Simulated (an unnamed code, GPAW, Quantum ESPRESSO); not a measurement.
# The (100) face of zinc-blende GaAs (slab Ga8As7): surface electronic structure, part 4 of 8

Wanted: the bands by layer, the work function or ionisation potential, and valence spectra of the (100) face of zinc-blende GaAs (slab Ga8As7).

unnamed code, Quantum ESPRESSO 7.5 and GPAW 26.7.0; DFT, PBE, plane-wave PAW, default files, scalar-relativistic (the session's first sound run).

So far, work function, upper face (eV): step 3 (relaxing the atoms) 4.71; step 4 (bands by layer) 4.72.

## (6) Quantum ESPRESSO: self-consistent run

This step: DFT, PBE, plane waves, ultrasoft GBRV pseudopotentials, scalar-relativistic (Quantum ESPRESSO 7.5).

The main run's cell is run in Quantum ESPRESSO, with other potentials, to see which digits hang on the program.

Input file scf.in:

```
&control
  calculation = 'scf'
  prefix = 'pes'
  outdir = './tmp'
  pseudo_dir = './pp'
  tprnfor = .true.
/
&system
  ibrav = 0
  nat = 15
  ntyp = 2
  ecutwfc = 40.0
  ecutrho = 200.0
  occupations = 'smearing'
  nbnd = 114
  smearing = 'fd'
  degauss = 0.00367
/
&electrons
  conv_thr = 9e-08
  mixing_beta = 0.3
  electron_maxstep = 120
  mixing_mode = 'local-TF'
/
ATOMIC_SPECIES
Ga 69.7230 ga_pbe_v1.4.uspp.F.UPF
As 74.9216 as_pbe_v1.uspp.F.UPF
CELL_PARAMETERS angstrom
 3.997769609 0.000000000 0.000000000
 -3.997769609 3.997769609 0.000000000
 0.000000000 0.000000000 32.787950000
ATOMIC_POSITIONS crystal
Ga 1.000000000 1.000000000 0.813440269
As 0.500000000 1.000000000 0.764165121
Ga 1.000000000 0.500000000 0.719898480
As 0.500000000 0.500000000 0.675268257
Ga 1.000000000 1.000000000 0.630929992
As 0.500000000 1.000000000 0.586216125
Ga 1.000000000 0.500000000 0.543108063
As 0.500000000 0.500000000 0.500000000
Ga 1.000000000 1.000000000 0.456891937
As 0.500000000 1.000000000 0.413783875
Ga 1.000000000 0.500000000 0.369070008
As 0.500000000 0.500000000 0.324731743
Ga 1.000000000 1.000000000 0.280101520
As 0.500000000 1.000000000 0.235834879
Ga 1.000000000 0.500000000 0.186559731
K_POINTS automatic
14 14 1 0 0 0
```

On the command line:

```bash
> OMP_NUM_THREADS=1 mpirun -n 4 pw.x -nk 4 -in scf.in > scf.out
```

What it wrote:

```text
Program PWSCF v.7.5 starts

     This program is part of the open-source Quantum ESPRESSO suite
     for quantum simulation of materials; please cite
         "P. Giannozzi et al., J. Phys.:Condens. Matter 21 395502 (2009);
         "P. Giannozzi et al., J. Phys.:Condens. Matter 29 465901 (2017);
         "P. Giannozzi et al., J. Chem. Phys. 152 154105 (2020);
          URL
     in publications or presentations arising from this work. More details at

     Parallel version (MPI & OpenMP), running on       4 processor cores
     Number of MPI processes:                 4
     Threads/MPI process:                     1

     MPI processes distributed on     1 nodes
     153729 MiB available memory on the printing compute node when the environment starts

     Current dimensions of program PWSCF are:
     Max number of different atomic species (ntypx) = 10
     Max number of k-points (npk) =  40000
     Max angular momentum in pseudopotentials (lmaxx) =  4
     Message from routine setup:
     using ibrav=0 with symmetry is DISCOURAGED, use correct ibrav instead

     K-points division:     npool     =       4
     Subspace diagonalization in iterative solution of the eigenvalue problem:
     a serial algorithm will be used

     G-vector sticks info
     --------------------
     sticks:   dense  smooth     PW     G-vecs:    dense   smooth      PW
     Sum         901     725    221               168491   120813   19805

     Using Slab Decomposition

     bravais-lattice index     =            0
     lattice parameter (alat)  =       7.5547  a.u.
     unit-cell volume          =    3536.2779 (a.u.)^3
     number of atoms/cell      =           15
     number of atomic types    =            2
     number of electrons       =       187.00
     number of Kohn-Sham states=          114
     kinetic-energy cutoff     =      40.0000  Ry
     charge density cutoff     =     200.0000  Ry
     scf convergence threshold =      9.0E-08
     mixing beta               =       0.3000
     number of iterations used =            8  local-TF  mixing
     Exchange-correlation= SLA  PW   PBE  PBE
                           (   1   4   3   4   0   0   0)

     celldm(1)=   7.554690  celldm(2)=   0.000000  celldm(3)=   0.000000
     celldm(4)=   0.000000  celldm(5)=   0.000000  celldm(6)=   0.000000

     crystal axes: (cart. coord. in units of alat)
               a(1) = (   1.000000   0.000000   0.000000 )
               a(2) = (  -1.000000   1.000000   0.000000 )
               a(3) = (   0.000000   0.000000   8.201561 )

     reciprocal axes: (cart. coord. in units 2 pi/alat)
               b(1) = (  1.000000  1.000000 -0.000000 )
               b(2) = (  0.000000  1.000000  0.000000 )
               b(3) = (  0.000000 -0.000000  0.121928 )

     PseudoPot. # 1 for Ga read from file:
     ./pp/ga_pbe_v1.4.uspp.F.UPF
     Pseudo is Ultrasoft + core correction, Zval = 19.0
     Generated by new atomic code, or converted to UPF format
     Using radial grid of  871 points,  6 beta functions with:
                l(1) =   0
                l(2) =   0
                l(3) =   1
                l(4) =   1
                l(5) =   2
                l(6) =   2
     Q(r) pseudized with  8 coefficients,  rinner =    1.250   1.250   1.250
                                                       1.250   1.250

     PseudoPot. # 2 for As read from file:
     ./pp/as_pbe_v1.uspp.F.UPF
     Pseudo is Ultrasoft + core correction, Zval =  5.0
     Generated by new atomic code, or converted to UPF format
     Using radial grid of  875 points,  6 beta functions with:
                l(1) =   0
                l(2) =   0
                l(3) =   1
                l(4) =   1
                l(5) =   2
                l(6) =   2
     Q(r) pseudized with  8 coefficients,  rinner =    1.300   1.300   1.300
                                                       1.300   1.300

     atomic species   valence    mass     pseudopotential
     Ga               19.00    69.72300     Ga( 1.00)
     As                5.00    74.92160     As( 1.00)

      8 Sym. Ops. (no inversion) found ( 4 have fractional translation)

   Cartesian axes

     site n.     atom                  positions (alat units)
         1        Ga     tau(   1) = (   0.0000000   1.0000000   6.6714797  )
         2        As     tau(   2) = (  -0.5000000   1.0000000   6.2673466  )
         3        Ga     tau(   3) = (   0.5000000   0.5000000   5.9042911  )
         4        As     tau(   4) = (   0.0000000   0.5000000   5.5382536  )
         5        Ga     tau(   5) = (   0.0000000   1.0000000   5.1746106  )
         6        As     tau(   6) = (  -0.5000000   1.0000000   4.8078871  )
         7        Ga     tau(   7) = (   0.5000000   0.5000000   4.4543337  )
         8        As     tau(   8) = (   0.0000000   0.5000000   4.1007803  )
         9        Ga     tau(   9) = (   0.0000000   1.0000000   3.7472269  )
        10        As     tau(  10) = (  -0.5000000   1.0000000   3.3936736  )
        11        Ga     tau(  11) = (   0.5000000   0.5000000   3.0269501  )
        12        As     tau(  12) = (   0.0000000   0.5000000   2.6633071  )
        13        Ga     tau(  13) = (   0.0000000   1.0000000   2.2972696  )
        14        As     tau(  14) = (  -0.5000000   1.0000000   1.9342141  )
        15        Ga     tau(  15) = (   0.5000000   0.5000000   1.5300810  )

     number of k points=    36  Fermi-Dirac smearing, width (Ry)=  0.0037
                       cart. coord. in units 2pi/alat
        k(    1) = (   0.0000000   0.0000000   0.0000000), wk =   0.0102041
        k(    2) = (   0.0000000   0.0714286   0.0000000), wk =   0.0408163
        k(    3) = (   0.0000000   0.1428571   0.0000000), wk =   0.0408163
        k(    4) = (   0.0000000   0.2142857   0.0000000), wk =   0.0408163
        k(    5) = (   0.0000000   0.2857143   0.0000000), wk =   0.0408163
        k(    6) = (   0.0000000   0.3571429   0.0000000), wk =   0.0408163
        k(    7) = (   0.0000000   0.4285714   0.0000000), wk =   0.0408163
        k(    8) = (   0.0000000  -0.5000000   0.0000000), wk =   0.0204082
        k(    9) = (   0.0714286   0.0714286   0.0000000), wk =   0.0408163
        k(   10) = (   0.0714286   0.1428571   0.0000000), wk =   0.0816327
        k(   11) = (   0.0714286   0.2142857   0.0000000), wk =   0.0816327
        k(   12) = (   0.0714286   0.2857143   0.0000000), wk =   0.0816327
        k(   13) = (   0.0714286   0.3571429   0.0000000), wk =   0.0816327
        k(   14) = (   0.0714286   0.4285714   0.0000000), wk =   0.0816327
[...]
iteration # 18     ecut=    40.00 Ry     beta= 0.30
     Davidson diagonalization with overlap
     ethr =  2.15E-09,  avg # of iterations =  3.5

     negative rho (up, down):  3.310E-04 0.000E+00

     total energy              =   -3604.78993121 Ry
     estimated scf accuracy    <       0.00000048 Ry

     iteration # 19     ecut=    40.00 Ry     beta= 0.30
     Davidson diagonalization with overlap
     ethr =  2.58E-10,  avg # of iterations =  4.0

     negative rho (up, down):  3.314E-04 0.000E+00

     total energy              =   -3604.78993094 Ry
     estimated scf accuracy    <       0.00000011 Ry

     iteration # 20     ecut=    40.00 Ry     beta= 0.30
     Davidson diagonalization with overlap
     ethr =  6.00E-11,  avg # of iterations =  2.6

     negative rho (up, down):  2.666E-04 0.000E+00

     End of self-consistent calculation

          k = 0.0000 0.0000 0.0000 ( 15093 PWs)   bands (ev):

   -91.2402 -91.2402 -91.2402 -91.2401 -91.2400 -91.2400 -91.1727 -91.1726
   -91.1708 -91.1708 -91.1660 -91.1659 -91.1235 -91.1231 -91.1223 -91.1220
   -91.1193 -91.1190 -90.9860 -90.9852 -90.8727 -90.8719 -90.8706 -90.8698
   -11.7647 -11.7141 -11.6592 -11.6592 -11.6483 -11.6420 -11.6346 -11.6346
   -11.6093 -11.5962 -11.5866 -11.5799 -11.5791 -11.5784 -11.5650 -11.5650
   -11.5643 -11.5642 -11.5234 -11.5233 -11.5151 -11.5148 -11.5142 -11.5139
   -11.5105 -11.5104 -11.4780 -11.4777 -11.4548 -11.4545 -11.3392 -11.3384
   -11.2657 -11.2649 -11.2610 -11.2602 -11.2145 -11.2137 -11.1923 -11.1915
    -9.4942  -9.1537  -8.8469  -8.4273  -7.9535  -7.5308  -7.2363  -3.5552
    -3.1108  -2.4863  -1.6941  -0.7608   0.2711   0.5769   0.5769   0.9432
     0.9432   1.2673   1.2673   1.3262   1.7141   1.7141   2.2330   2.2330
     2.4709   2.6940   2.6940   3.0366   3.0367   3.2945   4.4537   4.6361
     4.7353   5.0668   5.0898   5.1453   5.4508   5.5482   5.7418   5.8822
     6.0000   6.1160   6.3560   6.6747   6.7619   6.7622   7.1875   7.1876
     7.5739   7.8543

          k = 0.0000 0.0714 0.0000 ( 15151 PWs)   bands (ev):

   -91.2403 -91.2403 -91.2402 -91.2402 -91.2401 -91.2400 -91.1727 -91.1727
   -91.1709 -91.1709 -91.1661 -91.1660 -91.1235 -91.1232 -91.1224 -91.1221
[...]
7.6233   7.7862

          k = 0.0000 0.1429 0.0000 ( 15163 PWs)   bands (ev):

[...]
7.7840   7.8507

          k = 0.0000 0.2143 0.0000 ( 15145 PWs)   bands (ev):

[...]
8.0595   8.1472

          k = 0.0000 0.2857 0.0000 ( 15133 PWs)   bands (ev):

[...]
8.2374   8.4857

          k = 0.0000 0.3571 0.0000 ( 15113 PWs)   bands (ev):

[...]
8.4313   8.4686

          k = 0.0000 0.4286 0.0000 ( 15130 PWs)   bands (ev):

[...]
8.2433   8.5663

          k = 0.0000-0.5000 0.0000 ( 15140 PWs)   bands (ev):

[...]
8.2654   8.4369

          k = 0.0714 0.0714 0.0000 ( 15145 PWs)   bands (ev):

[...]
7.6658   7.7945

          k = 0.0714 0.1429 0.0000 ( 15128 PWs)   bands (ev):

[...]
7.8234   7.8407

          k = 0.0714 0.2143 0.0000 ( 15146 PWs)   bands (ev):

[...]
8.0936   8.2187

          k = 0.0714 0.2857 0.0000 ( 15141 PWs)   bands (ev):

[...]
8.2887   8.5253

          k = 0.0714 0.3571 0.0000 ( 15120 PWs)   bands (ev):

[...]
8.4353   8.5026

          k = 0.0714 0.4286 0.0000 ( 15121 PWs)   bands (ev):

[...]
8.3206   8.5256

          k = 0.0714 0.5000 0.0000 ( 15130 PWs)   bands (ev):

[...]
k = 0.1429 0.1429 0.0000 ( 15157 PWs)   bands (ev):

[...]
k = 0.1429 0.2143 0.0000 ( 15151 PWs)   bands (ev):

[...]
k = 0.2857 0.3571 0.0000 ( 15063 PWs)   bands (ev):

[...]
k = 0.2857 0.4286 0.0000 ( 15078 PWs)   bands (ev):

[...]
8.9170   9.1725

          k = 0.2857 0.5000 0.0000 ( 15052 PWs)   bands (ev):

[...]
8.9090   9.2464

          k = 0.3571 0.3571 0.0000 ( 15099 PWs)   bands (ev):

[...]
8.9150   9.2934

          k = 0.3571 0.4286 0.0000 ( 15055 PWs)   bands (ev):

[...]
8.9257   9.2592

          k = 0.3571 0.5000 0.0000 ( 15068 PWs)   bands (ev):

[...]
8.7845   9.3282

          k = 0.4286 0.4286 0.0000 ( 15070 PWs)   bands (ev):

[...]
8.9107   9.3366

          k = 0.4286 0.5000 0.0000 ( 15066 PWs)   bands (ev):

[...]
8.7850   9.1706

          k =-0.5000-0.5000 0.0000 ( 15068 PWs)   bands (ev):

[...]
-11.4879 -11.4876 -11.4740 -11.4737 -11.4632 -11.4628 -11.2978 -11.2970
   -11.2798 -11.2790 -11.2655 -11.2647 -11.2503 -11.2495 -11.1714 -11.1705
    -7.1457  -7.0781  -7.0479  -6.9777  -6.9757  -6.6581  -6.6575  -3.6767
    -3.6767  -3.4451  -3.4451  -3.3570  -3.3566  -2.0816  -2.0809  -0.2678
    -0.2678  -0.1134  -0.0974   0.0907   0.0908   0.1848   0.1949   0.3304
     0.3305   0.3492   0.5451   0.5919   2.8763   2.8769   3.6947   3.7184
     4.7960   5.0048   5.0048   5.0057   5.4656   5.7037   5.7038   5.9649
     6.3595   6.7445   6.7445   7.2432   7.5291   8.2281   8.3808   8.4098
     8.4100   9.1395

     the Fermi energy is     3.1462 ev

!    total energy              =   -3604.78993055 Ry
     estimated scf accuracy    <       0.00000005 Ry
     smearing contrib. (-TS)   =      -0.00458307 Ry
     internal energy E=F+TS    =   -3604.78534748 Ry

     The total energy is F=E-TS. E is the sum of the following terms:
     one-electron contribution =  -11004.56612937 Ry
     hartree contribution      =    5535.22873247 Ry
     xc contribution           =    -609.08428965 Ry
     ewald contribution        =    2473.63633907 Ry

     convergence has been achieved in  20 iterations

     negative rho (up, down):  2.666E-04 0.000E+00

     Forces acting on atoms (cartesian axes, Ry/au):

     atom    1 type  1   force =     0.00000000    0.00000000    0.00100540
     atom    2 type  2   force =     0.00000000    0.00000000   -0.00023894
     atom    3 type  1   force =     0.00000000   -0.00000000    0.00074742
     atom    4 type  2   force =     0.00000000    0.00000000   -0.00029878
     atom    5 type  1   force =     0.00000000    0.00000000    0.00011585
     atom    6 type  2   force =     0.00000000    0.00000000    0.01160545
     atom    7 type  1   force =     0.00000000    0.00000000    0.00162558
     atom    8 type  2   force =     0.00000000    0.00000000    0.00000000
     atom    9 type  1   force =     0.00000000    0.00000000   -0.00162558
     atom   10 type  2   force =     0.00000000    0.00000000   -0.01160545
     atom   11 type  1   force =     0.00000000    0.00000000   -0.00011585
     atom   12 type  2   force =     0.00000000    0.00000000    0.00029878
     atom   13 type  1   force =     0.00000000   -0.00000000   -0.00074742
     atom   14 type  2   force =     0.00000000    0.00000000    0.00023894
     atom   15 type  1   force =     0.00000000    0.00000000   -0.00100540

     Total force =     0.016677     Total SCF correction =     0.000905

     XML data file, charge density, pseudopotentials, collected wavefunctions

     Called by init_run:

     Called by electrons:

     Called by c_bands:

     Called by *egterg:

     Called by h_psi:

     General routines

     Parallel routines

=------------------------------------------------------------------------------=
   JOB DONE.
=------------------------------------------------------------------------------=
```

This step gave:

| Property | Result |
| --- | --- |
| free energy | -49045.6656 eV |
| Fermi energy | 3.146 eV |

## (7) Quantum ESPRESSO: planar potential

pp.x writes the bare plus Hartree potential and average.x takes its planar mean, whose flat part in the vacuum is the vacuum level.

Input file pp.in:

```
&inputpp
  prefix = 'pes'
  outdir = './tmp'
  filplot = 'v.dat'
  plot_num = 11
/
```

Input file average.in:

```
1
v.dat
1.0
400
3
3.779
```

On the command line:

```bash
> OMP_NUM_THREADS=1 pp.x -in pp.in > pp.out
> OMP_NUM_THREADS=1 average.x < average.in > average.out
```

What it wrote:

```text
[banner, memory and clock lines left out]
Program POST-PROC v.7.5 starts

          URL

     ./tmp/pes.save/

     IMPORTANT: XC functional enforced from input :
     Exchange-correlation= PBE
                           (   1   4   3   4   0   0   0)
     Any further DFT definition will be discarded
     Please, verify this is what you really want

     G-vector sticks info

     negative rho (up, down):  2.666E-04 0.000E+00

     Calling punch_plot, plot_num =  11
     Writing data to file  v.dat
     Message from routine chdens:
     namelist plot not found or invalid, exiting
```

This step gave:

| Quantity | Value |
| --- | --- |
| work function, upper face | 4.713 eV |
| work function, lower face | 4.713 eV |

The planar mean, electrostatic potential oscillates, so the rows of the table below give means over windows of 2.95 Å about each position, cut where the curve ends. Its maxima inside the range that stand out by 2 % of the span (Å: eV): 7.7: 19.5, 10.7: 19.2, 13.6: 18.9, 16.4: 19.0, 19.2: 18.9, 22.1: 19.2, 25.1: 19.5. Its minima: 6.1: -4.84, 9.2: -4.84, 12.1: -5.01, 15.0: -5.16, 17.8: -5.16, 20.7: -5.01, 23.6: -4.84, 26.6: -4.84.

From the Fermi level. Table of planar mean, electrostatic potential by z; means over each step:

z (Å), planar mean, electrostatic potential (eV) and a bar from the least value:
```
     1.48        4.7 ##############################
     4.43        3.1 ############
     7.38        2.8 #########
    10.33        2.4 #####
    13.28        2.2 ##
    16.23        1.9 
    19.18        2.1 ##
    22.13        2.3 ####
    25.08        2.8 ##########
    28.03        2.0 #
    30.98        4.7 ##############################
```

(Continued in part 5 of 8.)

[Logs are printed without paths, hosts, clocks, repeated set-up lines and the standing remarks that a program may print on its own settings, such as how far it seeks lower states.]

[Hosts, paths, dates, database ids (printed as entryN), source tags and the programs' standing remarks are cut or masked in the printed files.]

[Maps of the electrostatic potential energy from the unnamed code leave out the sawtooth potential of an applied field or a dipole correction, so their vacuum need not be flat; work functions include it.]
